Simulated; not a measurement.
# MgO (Periclase, Fm-3m) under biaxial strain in the (001) plane

Aim: how do the optical modes of MgO (Periclase, Fm-3m) shift and split under this strain?

Method: DFT PBEsol, scalar-relativistic, plane waves, PAW; PAW set soft_1.

The database entry behind the starting cell differs from later determinations by our own check (about 0.1 % long), so it need not match the best structure at ambient conditions.

## 1. The structure

Symmetry: Fm-3m, No. 225, cubic system. The conventional cell has a = 4.217 Å, b = 4.217 Å, c = 4.217 Å, α = 90.00°, β = 90.00°, γ = 90.00°. Nearest to O lie 6 Mg at 2.11 Å. Nearest to Mg lie 6 O at 2.11 Å. Farther neighbours and most contacts between anions are not listed.

## 2. Bringing the structure to rest

Harmonic phonons are second derivatives at a point where the forces vanish, and they are wanted at zero stress, so atoms and cell are relaxed first.

File input.yaml:

```yaml
crystal:
  lattice:
    - [0.0, 2.1085, 2.1085]
    - [2.1085, 0.0, 2.1085]
    - [2.1085, 2.1085, 0.0]
  atoms:
    - { symbol: O, position: [0.5, 0.5, 0.5] }
    - { symbol: Mg, position: [0.0, 0.0, 0.0] }
kpoints:
  mp_grid: { grid: [10, 10, 10] }
hamiltonian:
  xc: pbesol
  pseudopotentials: { kind: paw, paw: { folder: soft_1 }, xc_functional: pbe }
scf:
  occupations: { method: gaussian, width: 0.02 }
output:
  forces: true
  stress: true
  eigenvalues: true
  write_density: true
  write_potential: true
  elf: true
  volumetric_format: npy
relax:
  adjacent_minimum: "off"
  f_tol: 0.005
  max_steps: 80
  cell: { stress_tol: 0.05 }
```

Run with:

```bash
$ dft run input.yaml --threads 4 --pin off --max-ram 10240MiB --backend cpu --events-out ev --progress --plain --runs-dir out
```

Numbers of over 12 decimals in the logs are rounded to 6 here.

Log:

```text
Engine: dft, aarch64-unknown-linux-gnu
Pseudopotentials: kind: paw
Pseudopotential: O, paw, valence charge 6, recommended cutoff 420 eV (normal), soft_1/O.paw
Pseudopotential: Mg, paw, valence charge 10, recommended cutoff 420 eV (normal), soft_1/Mg.paw
Functional definition: PBEsol
  exchange = pbesol_x
  correlation = pbesol_c
Crystal: 2 atoms, lattice volume = 18.748 Å³
Basis set: ecut = 420 eV, 339 PW (Γ), exchange–correlation on 40×40×40 points (8 copies of the dense FFT grid, shifted against one another)
Bands: 12, of which v1, the nominal top of the filled ones, is band 8 counted from 1 (7 counted from 0)
Symmetry: 48 space group operations
Space group: Fm-3m (ITA 225), of the structure as read, at distance tolerance 2.7e-5 Å
k-points: 47 of 1000
Non-local potential: O, projectors of the file, l = 0: 2, l = 1: 2, l = 2: 1
Non-local potential: Mg, projectors of the file, l = 0: 3, l = 1: 2, l = 2: 1
PAW form: soft (Blöchl's): semilocal exchange-correlation on the pseudo side does not see the compensation charge
PAW frozen core: O, regenerated for the run's functional, and the local potential with it (the file was generated under x = pbe(κ = 0.804, μ = 0.219515), c = pbe(β = 0.066725))
PAW frozen core: Mg, regenerated for the run's functional, and the local potential with it (the file was generated under x = pbe(κ = 0.804, μ = 0.219515), c = pbe(β = 0.066725))
PAW one-centre angular grid: O, 110 points (default); XC on 64 Gauss nodes
PAW one-centre angular grid: Mg, 110 points (default); XC on 64 Gauss nodes
Initial density: superposition of atomic densities (chi_scale 0.1, normalization cell, long waves kept (reshape's long-wave potential 0.00 eV rms))
Initial wavefunctions: pseudopotential atomic-orbital guess
Functional: x = pbesol(κ = 0.804, μ = 0.123457), c = pbesol(β = 0.046)
SCF iter   1: F=—  HF=-2475.877999 eV  |F-HF|=—  |Δ(HF+E_count)|=         —  Δρ=7.13e-2  dr2=4.75e-1  ethr=3.10e-3  ⟨swp⟩=6.0  Hψ=3431  notcnv=0
preconditioner: auto → none  [insulator: Δε(μ)=4.249 eV  Ē_g=18.141 eV  σ=0.020 eV  W_gap=1.00  n_scr=8 (ndim 8)  ℏωp=24.3 eV  f_vac=0.000  D(μ)=0.00/eV (n_scr^D=0)  ε∞_Penn≈2.8]
SCF iter   2: F=—  HF=-2475.836635 eV  |F-HF|=—  |Δ(HF+E_count)|=   4.14e-2  Δρ=2.70e-2  dr2=7.78e-2  ethr=2.97e-3  ⟨swp⟩=2.7  Hψ=1238  notcnv=0
SCF iter   3: F=—  HF=-2475.871802 eV  |F-HF|=—  |Δ(HF+E_count)|=   3.52e-2  Δρ=5.01e-3  dr2=3.49e-3  ethr=4.86e-4  ⟨swp⟩=2.6  Hψ=1011  notcnv=0
SCF iter   4: F=—  HF=-2475.874229 eV  |F-HF|=—  |Δ(HF+E_count)|=   2.43e-3  Δρ=4.04e-4  dr2=1.94e-5  ethr=2.18e-5  ⟨swp⟩=2.2  Hψ=1068  notcnv=0
SCF iter   5: F=—  HF=-2475.874204 eV  |F-HF|=—  |Δ(HF+E_count)|=   2.50e-5  Δρ=9.90e-5  dr2=1.16e-6  ethr=1.21e-7  ⟨swp⟩=2.1  Hψ=936  notcnv=0
SCF iter   6: F=-2475.874204 eV  HF=-2475.874204 eV  |F-HF|=2.09e-9  |Δ(HF+E_count)|=   3.25e-7  Δρ=7.16e-6  dr2=2.28e-9  ethr=6.25e-10  ⟨swp⟩=9.6  Hψ=4095  notcnv=0
SCF 1 converged in 6 iterations: F = -2475.874204 eV  dr2 = 2.28e-9
  greatest PAW one-centre occupation: 1.000 electrons in one spin orbital (limit 2), on the Mg atom at site 1 (counted from 0), in its partial waves of l = 0
relax step   1: F+E_penalty+E_count = -2475.87420394 eV  Δ(F+E_penalty+E_count) = +0.000e0 eV  max|allowed force component| = 8.119e-30 eV/Å  Δτ_max = 0.0000 Å  P = -0.234 GPa  Ω = 18.748 Å³  (6 SCF iters, dr2 threshold 1.00e-7 eV, accepted)
Crystal: 2 atoms, lattice volume = 18.736 Å³
Initial density: handed on by an earlier stage of this run
Initial wavefunctions: those handed on with the density
iter 1 solved again at ethr=4.08e-9 eV; its pass at ethr=3.10e-3 eV (dr2=6.52e-7 eV) is discarded
SCF iter   1: F=—  HF=-2475.874266 eV  |F-HF|=—  |Δ(HF+E_count)|=         —  Δρ=6.86e-5  dr2=6.04e-7  ethr=4.08e-9  ⟨swp⟩=2.2  Hψ=3932  notcnv=0
preconditioner: auto → none  [insulator: Δε(μ)=4.613 eV  Ē_g=18.362 eV  σ=0.020 eV  W_gap=1.00  n_scr=8 (ndim 8)  ℏωp=24.3 eV  f_vac=0.000  D(μ)=0.00/eV (n_scr^D=0)  ε∞_Penn≈2.7]
iter 2 did not close the SCF: its close was put off for the readings that it lacked (scf_convergence_deferred on its scf_iter line)
SCF iter   2: F=-2475.874246 eV  HF=-2475.874246 eV  |F-HF|=2.07e-8  |Δ(HF+E_count)|=   1.93e-5  Δρ=2.33e-5  dr2=6.73e-8  ethr=3.78e-9  ⟨swp⟩=2.6  Hψ=808  notcnv=0
iter 3 did not close the SCF: its close was put off for the readings that it lacked (scf_convergence_deferred on its scf_iter line)
SCF iter   3: F=-2475.874246 eV  HF=-2475.874246 eV  |F-HF|=6.15e-10  |Δ(HF+E_count)|=   1.38e-9  Δρ=4.00e-6  dr2=1.64e-9  ethr=4.21e-10  ⟨swp⟩=2.1  Hψ=714  notcnv=0
iter 4 did not close the SCF: its close was put off for the readings that it lacked (scf_convergence_deferred on its scf_iter line)
SCF iter   4: F=-2475.874246 eV  HF=-2475.874246 eV  |F-HF|=6.37e-12  |Δ(HF+E_count)|=  8.63e-10  Δρ=3.43e-7  dr2=2.09e-11  ethr=1.02e-11  ⟨swp⟩=2.3  Hψ=746  notcnv=0
iter 5 did not close the SCF: its close was put off for the readings that it lacked (scf_convergence_deferred on its scf_iter line)
SCF iter   5: F=-2475.874246 eV  HF=-2475.874246 eV  |F-HF|=4.55e-13  |Δ(HF+E_count)|=  1.36e-12  Δρ=1.03e-7  dr2=6.03e-13  ethr=1.00e-12  ⟨swp⟩=1.0  Hψ=564  notcnv=0
SCF iter   6: F=-2475.874246 eV  HF=-2475.874246 eV  |F-HF|=9.09e-13  |Δ(HF+E_count)|=  4.55e-13  Δρ=6.52e-9  dr2=2.98e-15  ethr=1.00e-12  ⟨swp⟩=3.5  Hψ=2127  notcnv=0
SCF 2 converged in 6 iterations: F = -2475.874246 eV  dr2 = 2.98e-15
relax step   2: F+E_penalty+E_count = -2475.87424650 eV  Δ(F+E_penalty+E_count) = -4.256e-5 eV  max|allowed force component| = 8.562e-30 eV/Å  Δτ_max = 0.0000 Å  P = -0.133 GPa  Ω = 18.736 Å³  energy of the carried Pulay correction = +2.916e-5 eV  (6 SCF iters, dr2 threshold 1.37e-7 eV, accepted)
Crystal: 2 atoms, lattice volume = 18.721 Å³
iter 1 solved again at ethr=6.92e-9 eV; its pass at ethr=3.10e-3 eV (dr2=1.11e-6 eV) is discarded
SCF iter   1: F=—  HF=-2475.874311 eV  |F-HF|=—  |Δ(HF+E_count)|=         —  Δρ=8.79e-5  dr2=1.05e-6  ethr=6.92e-9  ⟨swp⟩=2.2  Hψ=3931  notcnv=0
preconditioner: auto → none  [insulator: Δε(μ)=4.621 eV  Ē_g=18.371 eV  σ=0.020 eV  W_gap=1.00  n_scr=8 (ndim 8)  ℏωp=24.3 eV  f_vac=0.000  D(μ)=0.00/eV (n_scr^D=0)  ε∞_Penn≈2.7]
SCF iter   2: F=—  HF=-2475.874291 eV  |F-HF|=—  |Δ(HF+E_count)|=   1.95e-5  Δρ=2.94e-5  dr2=1.19e-7  ethr=6.53e-9  ⟨swp⟩=2.7  Hψ=855  notcnv=0
iter 3 did not close the SCF: its close was put off for the readings that it lacked (scf_convergence_deferred on its scf_iter line)
SCF iter   3: F=-2475.874291 eV  HF=-2475.874291 eV  |F-HF|=9.35e-10  |Δ(HF+E_count)|=  6.32e-10  Δρ=5.41e-6  dr2=3.08e-9  ethr=7.42e-10  ⟨swp⟩=2.1  Hψ=704  notcnv=0
iter 4 did not close the SCF: its close was put off for the readings that it lacked (scf_convergence_deferred on its scf_iter line)
SCF iter   4: F=-2475.874291 eV  HF=-2475.874291 eV  |F-HF|=1.82e-12  |Δ(HF+E_count)|=   1.36e-9  Δρ=3.92e-7  dr2=2.00e-11  ethr=1.93e-11  ⟨swp⟩=2.2  Hψ=718  notcnv=0
iter 5 did not close the SCF: its close was put off for the readings that it lacked (scf_convergence_deferred on its scf_iter line)
SCF iter   5: F=-2475.874291 eV  HF=-2475.874291 eV  |F-HF|=9.09e-13  |Δ(HF+E_count)|=  4.09e-12  Δρ=3.74e-8  dr2=1.29e-13  ethr=1.00e-12  ⟨swp⟩=1.1  Hψ=568  notcnv=0
SCF iter   6: F=-2475.874291 eV  HF=-2475.874291 eV  |F-HF|=4.55e-13  |Δ(HF+E_count)|=  4.55e-13  Δρ=1.37e-8  dr2=1.57e-14  ethr=1.00e-12  ⟨swp⟩=3.5  Hψ=2113  notcnv=0
SCF 3 converged in 6 iterations: F = -2475.874291 eV  dr2 = 1.57e-14
relax step   3: F+E_penalty+E_count = -2475.87429139 eV  Δ(F+E_penalty+E_count) = -4.489e-5 eV  max|allowed force component| = 7.995e-30 eV/Å  Δτ_max = 0.0000 Å  P = +0.000 GPa  Ω = 18.721 Å³  energy of the carried Pulay correction = +6.765e-5 eV  (6 SCF iters, accepted)
Initial wavefunctions: pseudopotential atomic-orbital guess (no wavefunctions were taken with the density)
iter 1 solved again at ethr=1.16e-7 eV; its pass at ethr=3.10e-3 eV (dr2=1.85e-5 eV) is discarded
SCF iter   1: F=—  HF=-2475.874221 eV  |F-HF|=—  |Δ(HF+E_count)|=         —  Δρ=1.36e-5  dr2=4.83e-9  ethr=1.16e-7  ⟨swp⟩=3.4  Hψ=5120  notcnv=0
eigensolver tolerance schedule: the retry pair's looser diagonalisation over-reported the residual by 3837.88 of it (diagonalisation noise at 0.17 of the residual, at the tolerance the schedule requests for it); recorded, not acted on — ethr = c·dr2/N_el stays at c = 1.0e-1
preconditioner: auto → none  [insulator: Δε(μ)=4.620 eV  Ē_g=18.371 eV  σ=0.020 eV  W_gap=1.00  n_scr=8 (ndim 8)  ℏωp=24.3 eV  f_vac=0.000  D(μ)=0.00/eV (n_scr^D=0)  ε∞_Penn≈2.7]
SCF iter   2: F=—  HF=-2475.874201 eV  |F-HF|=—  |Δ(HF+E_count)|=   1.98e-5  Δρ=6.46e-6  dr2=9.36e-10  ethr=3.02e-11  ⟨swp⟩=2.8  Hψ=1077  notcnv=0
SCF iter   3: F=—  HF=-2475.874201 eV  |F-HF|=—  |Δ(HF+E_count)|=   1.68e-9  Δρ=9.78e-7  dr2=2.40e-11  ethr=5.85e-12  ⟨swp⟩=2.0  Hψ=752  notcnv=0
iter 4 did not close the SCF: its close was put off for the readings that it lacked (scf_convergence_deferred on its scf_iter line)
SCF iter   4: F=-2475.874201 eV  HF=-2475.874201 eV  |F-HF|=1.36e-12  |Δ(HF+E_count)|=  4.18e-11  Δρ=1.27e-7  dr2=4.45e-13  ethr=1.00e-12  ⟨swp⟩=1.5  Hψ=639  notcnv=0
iter 5 did not close the SCF: its close was put off for the readings that it lacked (scf_convergence_deferred on its scf_iter line)
SCF iter   5: F=-2475.874201 eV  HF=-2475.874201 eV  |F-HF|=0.00e0  |Δ(HF+E_count)|=  2.27e-12  Δρ=4.66e-8  dr2=6.65e-14  ethr=1.00e-12  ⟨swp⟩=1.0  Hψ=564  notcnv=0
iter 6 did not close the SCF: its close was put off for the readings that it lacked (scf_convergence_deferred on its scf_iter line)
SCF iter   6: F=-2475.874201 eV  HF=-2475.874201 eV  |F-HF|=4.55e-13  |Δ(HF+E_count)|=  4.55e-13  Δρ=5.07e-9  dr2=1.55e-15  ethr=1.00e-12  ⟨swp⟩=1.0  Hψ=564  notcnv=0
iter 7 did not close the SCF: its close was put off for the readings that it lacked (scf_convergence_deferred on its scf_iter line)
SCF iter   7: F=-2475.874201 eV  HF=-2475.874201 eV  |F-HF|=9.09e-13  |Δ(HF+E_count)|=  4.55e-13  Δρ=2.65e-10  dr2=4.87e-18  ethr=1.00e-12  ⟨swp⟩=1.0  Hψ=564  notcnv=0
SCF iter   8: F=-2475.874201 eV  HF=-2475.874201 eV  |F-HF|=0.00e0  |Δ(HF+E_count)|=  4.55e-13  Δρ=3.33e-10  dr2=6.94e-18  ethr=1.00e-12  ⟨swp⟩=2.0  Hψ=1558  notcnv=0
SCF 4 converged in 8 iterations: F = -2475.874201 eV  dr2 = 6.94e-18
relax step   4: F+E_penalty+E_count = -2475.87420073 eV  Δ(F+E_penalty+E_count) = +9.065e-5 eV  max|allowed force component| = 8.152e-30 eV/Å  Δτ_max = 0.0000 Å  P = -0.008 GPa  Ω = 18.721 Å³  stress off target by 8.06e-3 GPa  SCF on the basis re-selected at this cell (its energy is not comparable with the rows above)  (8 SCF iters)
basis re-selected at this cell: Δ(F+E_penalty+E_count) = +9.065e-5 eV, ΔP = -0.008 GPa vs the last step (what re-selecting the basis moved, of the pressure what is left beyond the Pulay correction that the steps carried, after the strain that the cell walked since its last selection, with what the two solves' SCF thresholds leave and, on support functions, any second-order correction that the steps lacked; it is no m [...]
SCF converged after 8 iterations
Free energy (F): -2475.874201 eV
Harris-Foulkes:  -2475.874201 eV  (|F-HF|=0.00e0)
Internal energy: -2475.874201 eV  (E = F + TS)
E sigma→0 (E₀):  -2475.874201 eV
Fermi energy:    10.218994 eV
--- Per-component energies (eV) ---
  E_band       = -293.710497
  E_kinetic    = 242.684174
  E_local      = -1692.758961  (includes V_loc(G=0)·N_el)
  E_nonlocal   = 247.638913
  E_hartree    = 560.583728
  E_xc         = -99.357432
  E_vxc        = -127.982448  (∫ρ·V_xc dr)
  E_paw        = -446.281283  (= ΣΔE_a)
  E_vpaw       = -84.460363  (= ΣTr[D̂ρ^β])
  E_aug_tail   = 0.000732  (compensation charges beyond the density's cutoff)
  E_ewald      = -1288.478222
  E_core_change = 0.094150  (= ΣΔE_core)
  E_smearing   = -0.000000  (= −TS)
  E_closure    = 0.000000  (closes the sum)
  Σ components = -2475.874201   (vs F -2475.874201, Δ=0.00e0)
--- Forces (eV/Å), atoms counted from 1 ---
  atom   1  O      0.00000000    -0.00000000     0.00000000
  atom   2  Mg    -0.00000000     0.00000000     0.00000000
  max |Σ_I F_I| component: 1.63e-29 eV/Å
--- Stress (GPa, compression-positive) ---
       -0.008064      -0.000000      -0.000000
       -0.000000      -0.008064      -0.000000
       -0.000000      -0.000000      -0.008064
  P = ⅓ Tr σ = -0.0081 GPa (-0.081 kbar)
--- Band table (eV; the first three rows and the last of 47) ---
  k-point 0: bands = [... 4 lower, -9.2709, 7.9088, 7.9088, 7.9088, 12.5291, 23.5484, 23.5484, 23.5484]
  k-point 1: bands = [... 4 lower, -9.1599, 7.2477, 7.8411, 7.8411, 13.1625, 22.2774, 23.7860, 23.7860]
  k-point 2: bands = [... 4 lower, -8.8550, 5.9154, 7.6697, 7.6697, 14.3548, 20.7658, 24.2699, 24.2699]
  k-point 46: bands = [... 4 lower, -7.6442, 4.5521, 5.3632, 6.1644, 18.7521, 19.6342, 19.9395, 23.6952]
--- Relaxed structure (3 steps of the walk, 3 accepted, 1 SCFs on fresh bases) ---
  F+E_penalty+E_count = -2475.87420073 eV   max|allowed force component| = 8.152e-30 eV/Å   (the final SCF, on the basis selected at the relaxed cell)
  cell:  # Å, volume = 18.7207 Å³
    - [0, 2.107483, 2.107483]
    - [2.107483, 0, 2.107483]
    - [2.107483, 2.107483, 0]
  atoms:
    - { symbol: O, position: [0.5, 0.5, 0.5] }
    - { symbol: Mg, position: [0, 0, 0] }
```

Wall time 1.4 s (4 threads of Arm Neoverse V1, shared host); peak memory 0.27 GiB.

Little changed from the start: no atom moved by 0.005 Å and no cell edge by 0.1 %.

This step gave:

- pressure: -0.008064 GPa
- gap on the k-mesh: 4.620 eV
- volume per atom: 9.360 Å³

ELF in the ac plane of the conventional cell at fractional y = 0.000, with atoms of O and Mg within 0.2 Å of it. It is the smooth field of the valence electrons, not physical close to the nuclei.

Ten even steps from '_' (0.06) to '@' (0.80), each cell a mean:
```
::--..::%%@@##**@@@@++__::::
::..__..**@@@@@@@@%%==____::
..______--**%%%%##++..______
**++--..__..::::::..__..==++
@@@@##--____....____..++%%@@
%%@@@@++__..--::::__::##@@@@
==%%@@**..::::..::..::%%@@**
**@@@@++__::::::--..::%%@@##
@@@@%%==____::::..__..**@@@@
%%##++..______..______--**%%
::::..__..==++**++--..__..::
..____..++%%@@@@@@##--____..
::::__::##@@@@%%@@@@++__..--
..::..::%%@@**==%%@@**..::::
```
Columns run along a (4.2 Å), rows up along c (4.2 Å), edges of the conventional cell, whose origin can differ from the input's. Atoms in or near the plane, at fractional coordinates: O at (0.50, 0.00), O at (0.00, 0.50), Mg at (0.00, 0.00), Mg at (0.50, 0.50).

Valence density in the ac plane of the conventional cell at fractional y = 0.000, with atoms of O and Mg within 0.2 Å of it. It is the smooth field of the valence electrons, not physical close to the nuclei.

Values in e/Å³, 14 rows by 14 columns, each cell a mean:
```
19  8  1  0  1  2  5  6  4  1  0  0  3 13
 4  1  0  0  0  1  2  3  2  1  0  0  0  3
 0  0  0  0  0  0  1  1  1  0  0  0  0  0
 0  0  0  0  0  0  0  0  0  0  0  0  0  0
 2  1  0  0  0  0  1  1  0  0  0  0  1  1
 5  3  1  0  0  1  8 11  4  0  0  1  2  4
 8  5  2  0  0  4 19 26 11  1  0  1  3  6
 6  4  1  0  0  3 13 19  8  1  0  1  2  5
 3  2  1  0  0  0  3  4  1  0  0  0  1  2
 1  1  0  0  0  0  0  0  0  0  0  0  0  1
 0  0  0  0  0  0  0  0  0  0  0  0  0  0
 1  0  0  0  0  1  1  2  1  0  0  0  0  1
11  4  0  0  1  2  4  5  3  1  0  0  1  8
26 11  1  0  1  3  6  8  5  2  0  0  4 19
```
Columns run along a (4.2 Å), rows up along c (4.2 Å), edges of the conventional cell, whose origin can differ from the input's. Atoms in or near the plane, at fractional coordinates: O at (0.50, 0.00), O at (0.00, 0.50), Mg at (0.00, 0.00), Mg at (0.50, 0.50).

Electrostatic potential energy in the ac plane of the conventional cell at fractional y = 0.000, with atoms of O and Mg within 0.2 Å of it. With pseudopotentials it is smooth inside the atoms' cores, unlike the true potential.

Ten even steps from '0' (-76 eV) to '9' (11 eV), each cell a mean:
```
02799754589850
46899976899975
89999999999998
99999999999999
89999876799998
56999621479985
45898400169964
45898500279975
68999754689997
99999988999999
99999999999999
67999988999987
14799855699962
01699644589840
```
Columns run along a (4.2 Å; values clipped at the 3rd and 97th percentile), rows up along c (4.2 Å), edges of the conventional cell, whose origin can differ from the input's. Atoms in or near the plane, at fractional coordinates: O at (0.50, 0.00), O at (0.00, 0.50), Mg at (0.00, 0.00), Mg at (0.50, 0.50).

In this step the volume went from 9.37 to 9.36 Å³/atom.

## 3. Tight relaxation

Phonons need small forces and stress, so the relaxation is finished with tight tolerances on 12×12×12 k points.

File input.yaml:

```yaml
crystal:
  lattice:
    - [0.0, 2.1074832132, 2.1074832132]
    - [2.1074832132, 0.0, 2.1074832132]
    - [2.1074832132, 2.1074832132, 0.0]
  atoms:
    - { symbol: O, position: [0.5, 0.5, 0.5] }
    - { symbol: Mg, position: [0.0, 0.0, 0.0] }
kpoints:
  mp_grid: { grid: [12, 12, 12] }
hamiltonian:
  xc: pbesol
  pseudopotentials: { kind: paw, paw: { folder: soft_1 }, xc_functional: pbe }
scf:
  occupations: { method: fixed }
output:
  forces: true
  stress: true
  eigenvalues: true
relax:
  adjacent_minimum: "off"
  f_tol: 0.001
  max_steps: 60
  cell: { stress_tol: 0.01 }
```

Log:

```text
[...]
Crystal: 2 atoms, lattice volume = 18.721 Å³
Basis set: ecut = 420 eV, 339 PW (Γ), exchange–correlation on 40×40×40 points (8 copies of the dense FFT grid, shifted against one another)
Bands: 12, of which v1, the nominal top of the filled ones, is band 8 counted from 1 (7 counted from 0)
Symmetry: 48 space group operations
[...]
k-points: 72 of 1728
[...]
k-point 71: bands = [... 4 lower, -7.6378, 4.9361, 4.9361, 6.1251, 19.3973, 19.3973, 19.9585, 23.2874]
--- Relaxed structure (1 steps of the walk, 1 accepted, 1 SCFs on fresh bases) ---
[...]
cell:  # Å, volume = 18.7207 Å³
    - [0.0, 2.1074832132, 2.1074832132]
    - [2.1074832132, 0.0, 2.1074832132]
    - [2.1074832132, 2.1074832132, 0.0]
  atoms:
    - { symbol: O, position: [0.5, 0.5, 0.5] }
    - { symbol: Mg, position: [0.0, 0.0, 0.0] }
[key lines of the parts left out:]
SCF converged after 6 iterations
Free energy (F): -2475.874240 eV
Fermi energy:    7.908775 eV
P = ⅓ Tr σ = -0.0054 GPa (-0.054 kbar)
```

Elapsed: 0.98 s, on 4 threads; peak memory 0.27 GiB.

Little changed from the start: no atom moved by 0.005 Å and no cell edge by 0.1 %.

Numbers from this step:

```yaml
pressure: -0.005360 GPa
```

The forces vanish by symmetry and the pressure is -0.005 GPa, within the tolerances set. The cell now holds 9.36 Å³/atom.

[end of part 1 of 3]

[Logs are printed without paths, hosts, clocks, repeated set-up lines and the standing remarks that a program may print on its own settings, such as how far it seeks lower states.]

[Hosts, paths, dates, database ids (printed as entryN), source tags and the programs' standing remarks are cut or masked in the printed files.]
